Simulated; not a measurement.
# Decaying states in the gap of AgBr, part 2 of 2

How good a tunnel barrier is AgBr, and along which direction does it leak most?

PBE DFT, plane waves, PAW files (the session's first sound run).

So far, gap on the k-mesh (eV): step 2 (the bulk crystal and its band edges) 1.09; step 3 (complex bands, plane (110), k-mesh 10×10×10) 1.09.

## (5) A check of the settings

This step: PBEsol DFT, plane waves, PAW files; complex bands by layer matching along the plane's normal; changed: scf.mixing.preconditioner = "resta", hamiltonian.xc = "pbesol".

This run repeats an earlier one, its twin (the complex run, plane (110)), with two settings changed (hamiltonian.xc, scf.mixing.preconditioner; files written aside). It is meant to test how much rests on the functional and whether the numerical route changes the result or only the time. Where the input is shown as a difference, that is against the step before, not the twin.

The input, input.yaml:

```yaml
crystal:
  lattice:
    - [6.23979268, 0.0, 0.0]
    - [0.0, 4.4121997172, 0.0]
    - [3.11989634, 2.2060998586, 2.2060998586]
  atoms:
    - { symbol: Ag, position: [0.0, 0.0, 0.0] }
    - { symbol: Br, position: [0.75, 0.5, 0.0] }
kpoints:
  mp_grid: { grid: [10, 10, 10] }
scf:
  occupations: { method: fixed }
  mixing: { preconditioner: resta }
hamiltonian:
  xc: pbesol
output:
  eigenvalues: true
  transmission:
    leads: [[0, 0]]
    kpoints: [[0.0, 0.0], [0.5, 0.0]]
    e_range: [-1.0, 2.09]
    de: 0.05
```

Command:

```bash
dft run input.yaml --threads 2 --pin off --max-ram 4096MiB --backend cpu --events-out ev --progress --plain --runs-dir out
```

Numbers of over 12 decimals in the logs are rounded to 6 here.

Output:

```text
[...]
Crystal: 2 atoms, lattice volume = 60.737 Å³
Basis set: ecut = 420 eV, 1243 PW (Γ)
Bands: 17, of which v1, the nominal top of the filled ones, is band 13 counted from 1 (12 counted from 0)
Symmetry: 24 space group operations
[...]
k-points: 47 of 1000 (time reversal used)
[...]
SCF iter   1: F=—  HF=-10259.224001 eV  |F-HF|=—  |Δ(HF+E_count)|=         —  Δρ=4.59e-3  dr2=1.31e-2  ethr=1.77e-3  ⟨swp⟩=5.0  Hψ=3317  notcnv=0  defer=91
[...]
SCF iter   6: F=-10259.222802 eV  HF=-10259.222802 eV  |F-HF|=1.90e-7  |Δ(HF+E_count)|=   5.63e-6  Δρ=9.77e-6  dr2=6.95e-8  ethr=3.85e-10  ⟨swp⟩=4.5  Hψ=3285  notcnv=0
SCF 1 converged in 6 iterations: F = -10259.222802 eV  dr2 = 6.95e-8
[...]
transmission: 4 of 8 steps passed
transmission: 8 of 8 steps passed
SCF converged after 6 iterations
Free energy (F): -10259.222802 eV
[...]
Internal energy: -10259.222802 eV  (E = F + TS)
E sigma→0 (E₀):  -10259.222802 eV
Fermi energy:    4.856238 eV
[...]
--- Band table (eV; the first three rows and the last of 47) ---
  k-point 0: bands = [... 9 lower, 2.4325, 4.8562, 4.8562, 4.8562, 5.8030, 11.9946, 11.9946, 11.9946]
  k-point 1: bands = [... 9 lower, 2.4418, 4.1270, 4.5665, 4.7691, 6.7328, 11.4077, 12.2194, 12.2307]
  k-point 2: bands = [... 9 lower, 2.4793, 3.2942, 3.8706, 4.4870, 8.1247, 11.1320, 11.8110, 12.6719]
  k-point 46: bands = [... 9 lower, 2.4810, 2.5647, 4.2382, 4.2382, 8.0052, 11.6228, 12.3965, 12.3965]
--- Transmission ---
  basis      : 247 plane waves across, 4 finite elements along
  points     : 2, as listed
[...]
crystal 0  : Ag1Br1, at the sites [0, 0], period 2.2061 Å: whole cells are its period
[...]
channels       : 0.000000e0 a spin
[...]
slowest decay  : 0.1104 /Å at (0.0000, 0.0000)
```

Wall time 98 s (2 threads of Arm Neoverse N1, shared host); peak memory 0.55 GiB.

This step gave:

```
free energy                                               : -10259.2228 eV
Fermi energy                                              : 4.856 eV
gap on the k-mesh                                         : 0.9468 eV
level to which the leads are filled                       : 0.4734 eV from the Fermi level
decay constant at the filling level, zone centre          : 0.1104 Å⁻¹
decay constant at the filling level, slowest listed point : 0.1104 Å⁻¹
```

K parallel (0, 0); values up to 1.5 1/Å, a degenerate pair printed once or twice; energies at which all values exceed this have no row. Im kz of the slowest decaying states against energy, zero at the highest filled level on the SCF mesh:

```csv
energy (eV),decay 1 (Å⁻¹),decay 2 (Å⁻¹),decay 3 (Å⁻¹),decay 4 (Å⁻¹)
-1.000,0.322,0.642,0.730,0.809
-0.800,0.340,0.639,0.813,0.879
-0.600,0.354,0.635,0.811,1.06
-0.400,0.365,0.629,0.803,1.07
-0.200,0.374,0.622,0.785,1.09
0.000,6.9e-4,0.00173,0.00554,0.380
0.200,0.0919,0.234,0.384,0.496
0.400,0.110,0.335,0.387,0.585
0.600,0.105,0.388,0.426,0.556
0.800,0.0783,0.388,0.516,0.762
1.000,0.386,0.539,0.804,1.11
1.200,0.383,0.560,0.843,1.12
1.400,0.379,0.580,0.883,1.07
1.600,0.374,0.601,0.925,1.02
1.800,0.367,0.624,0.958,0.977
2.000,0.359,0.653,0.879,1.04
```

K parallel (0, 0). The Re kz of states that move upwards by energy, zero at the highest filled level on the SCF mesh:

```csv
energy (eV),channel 1 (Å⁻¹),channel 2 (Å⁻¹),channel 3 (Å⁻¹)
-1.00,-0.957,-0.575,-0.371
-0.90,-0.900,-0.536,-0.338
-0.85,-0.871,-0.517,-0.323
-0.75,-0.813,-0.479,-0.291
-0.65,-0.754,-0.440,-0.260
-0.60,-0.724,-0.420,-0.245
-0.50,-0.661,-0.380,-0.214
-0.40,-0.592,-0.337,-0.183
-0.35,-0.555,-0.314,-0.167
-0.25,-0.472,-0.264,-0.135
-0.20,-0.425,-0.235,-0.117
-0.10,-0.304,-0.166,-0.0786
0.00,-,-,-
0.05,-,-,-
0.15,-,-,-
0.25,-,-,-
0.30,-,-,-
0.40,-,-,-
0.50,-,-,-
0.55,-,-,-
0.65,-,-,-
0.75,-,-,-
0.80,-,-,-
0.90,-,-,-
1.00,0.0521,-,-
1.05,0.0741,-,-
1.15,0.108,-,-
1.25,0.137,-,-
1.30,0.150,-,-
1.40,0.176,-,-
1.45,0.188,-,-
1.55,0.212,-,-
1.65,0.235,-,-
1.70,0.246,-,-
1.80,0.268,-,-
1.90,0.290,-,-
1.95,0.301,-,-
2.05,0.322,-,-
```

K parallel (0.5, 0); values up to 1.5 1/Å, a degenerate pair printed once or twice; energies at which all values exceed this have no row. The Im kz of the slowest decaying states by energy, zero at the highest filled level on the SCF mesh:

```csv
energy (eV),decay 1 (Å⁻¹),decay 2 (Å⁻¹),decay 3 (Å⁻¹),decay 4 (Å⁻¹)
-1.00,0.103,0.479,0.524,0.711
-0.90,0.120,0.446,0.457,0.685
-0.75,0.0617,0.165,0.395,0.633
-0.65,0.271,0.271,0.581,1.02
-0.50,0.388,0.388,0.412,0.464
-0.40,0.403,0.492,0.522,1.03
-0.25,0.372,0.577,0.627,1.04
-0.15,0.366,0.614,0.677,1.05
0.00,0.364,0.658,0.736,1.06
0.10,0.364,0.681,0.767,1.06
0.20,0.366,0.703,0.793,1.07
0.35,0.367,0.732,0.732,0.825
0.45,0.368,0.750,0.842,1.09
0.60,0.369,0.775,0.863,1.11
0.70,0.369,0.791,0.873,1.12
0.85,0.368,0.717,0.886,0.907
0.95,0.367,0.681,0.892,0.966
1.05,0.366,0.656,0.897,1.01
1.20,0.363,0.627,0.902,1.06
1.30,0.360,0.610,0.904,1.08
1.45,0.355,0.587,0.906,1.09
1.55,0.351,0.572,0.906,1.06
1.70,0.344,0.550,0.905,1.02
1.80,0.338,0.536,0.904,0.996
1.95,0.328,0.513,0.901,0.963
2.05,0.320,0.497,0.899,0.943
```

The least decay constant is 0.110 Å⁻¹ against 0.124 Å⁻¹ in the twin: a change of -11 %.

## (6) Outcome

```json
{
  "band gap": "1.09 eV",
  "least decay constant at mid-gap, normal to (110)": "0.124 Å⁻¹",
  "least decay constant on a mesh, normal to (110)": "0.125 Å⁻¹"
}
```

With PBE, the slowest decay at the wavevectors tried is κ = 0.124 Å⁻¹, normal to (110). Through such a film the transmission near mid-gap falls as exp(−2κd), a factor of ten every 9.2 Å. A free electron under a barrier of half the gap would need a mass of 0.11 mₑ to decay at this rate. A semilocal functional narrows gaps, so real decay constants are likely larger.

[Logs are printed without paths, hosts, clocks, repeated set-up lines and the standing remarks that a program may print on its own settings, such as how far it seeks lower states.]

[Hosts, paths, dates, database ids (printed as entryN), source tags and the programs' standing remarks are cut or masked in the printed files.]
